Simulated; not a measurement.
Wanted: a high index at 1550 nm with the onset over 1.2 eV, as computed with an electronic-structure code, PBE, independent particles, with spin-orbit coupling.

Task: Which candidate fits best?
A. MgI2 (P-3m1)
B. NaH (Fm-3m)
C. KBr (Fm-3m)
D. AlP (F-43m)
E. CuI (F-43m)

Result: D. AlP: onset 3.33 eV, n(1550 nm) = 2.99, ε∞ 8.71; KBr: onset 4.30 eV, n(1550 nm) = 1.69, ε∞ 2.83; CuI: onset 1.09 eV, n(1550 nm) = 2.71, ε∞ 6.90; MgI2: onset 3.32 eV, n(1550 nm) = 2.27, ε∞ 5.07/4.96; NaH: onset 4.66 eV, n(1550 nm) = 1.79, ε∞ 3.17. Onset means α over 10⁴ cm⁻¹ along the first axis, or the direct gap if that lies higher, at a semilocal gap, which is as a rule too small; an indirect gap lets a real crystal absorb weakly lower down.

Measured cost of this study's runs, whether or not they are used above (cutoff 420 eV), on shared hosts:

| run | level | formula | atoms | k-mesh | dense mesh | hardware | wall time |
| --- | --- | --- | --- | --- | --- | --- | --- |
| SCF and bands | PBE | KBr | 2 | 6×6×6 | – | 4 threads of Arm Neoverse N1 | 1.4 s |
| SCF and optical response | PBE, spin-orbit | KBr | 2 | 6×6×6 | 8×8×8 | 4 threads of Arm Neoverse N1 | 82 s |
| SCF and bands | PBE | CuI | 2 | 6×6×6 | – | 4 threads of Arm Neoverse V1 | 1.9 s |
| SCF and optical response | PBE, spin-orbit | CuI | 2 | 6×6×6 | 8×8×8 | 4 threads of Arm Neoverse V1 | 95 s |
| SCF and bands | PBE | MgI2 | 3 | 6×6×4 | – | 4 threads of Arm Neoverse V1 | 2.1 s |
| SCF and optical response | PBE, spin-orbit | MgI2 | 3 | 6×6×4 | 9×9×4 | 4 threads of Arm Neoverse V1 | 7.4 min |
| SCF and bands | PBE | NaH | 2 | 8×8×8 | – | 2 threads of Arm Neoverse V1 | 0.81 s |
| SCF and optical response | PBE, spin-orbit | NaH | 2 | 8×8×8 | 11×11×11 | 2 threads of Arm Neoverse V1 | 30 s |
| SCF and bands | PBE | AlP | 2 | 7×7×7 | – | 2 threads of Arm Neoverse V1 | 1.4 s |
| SCF and optical response | PBE, spin-orbit | AlP | 2 | 7×7×7 | 10×10×10 | 2 threads of Arm Neoverse V1 | 47 s |
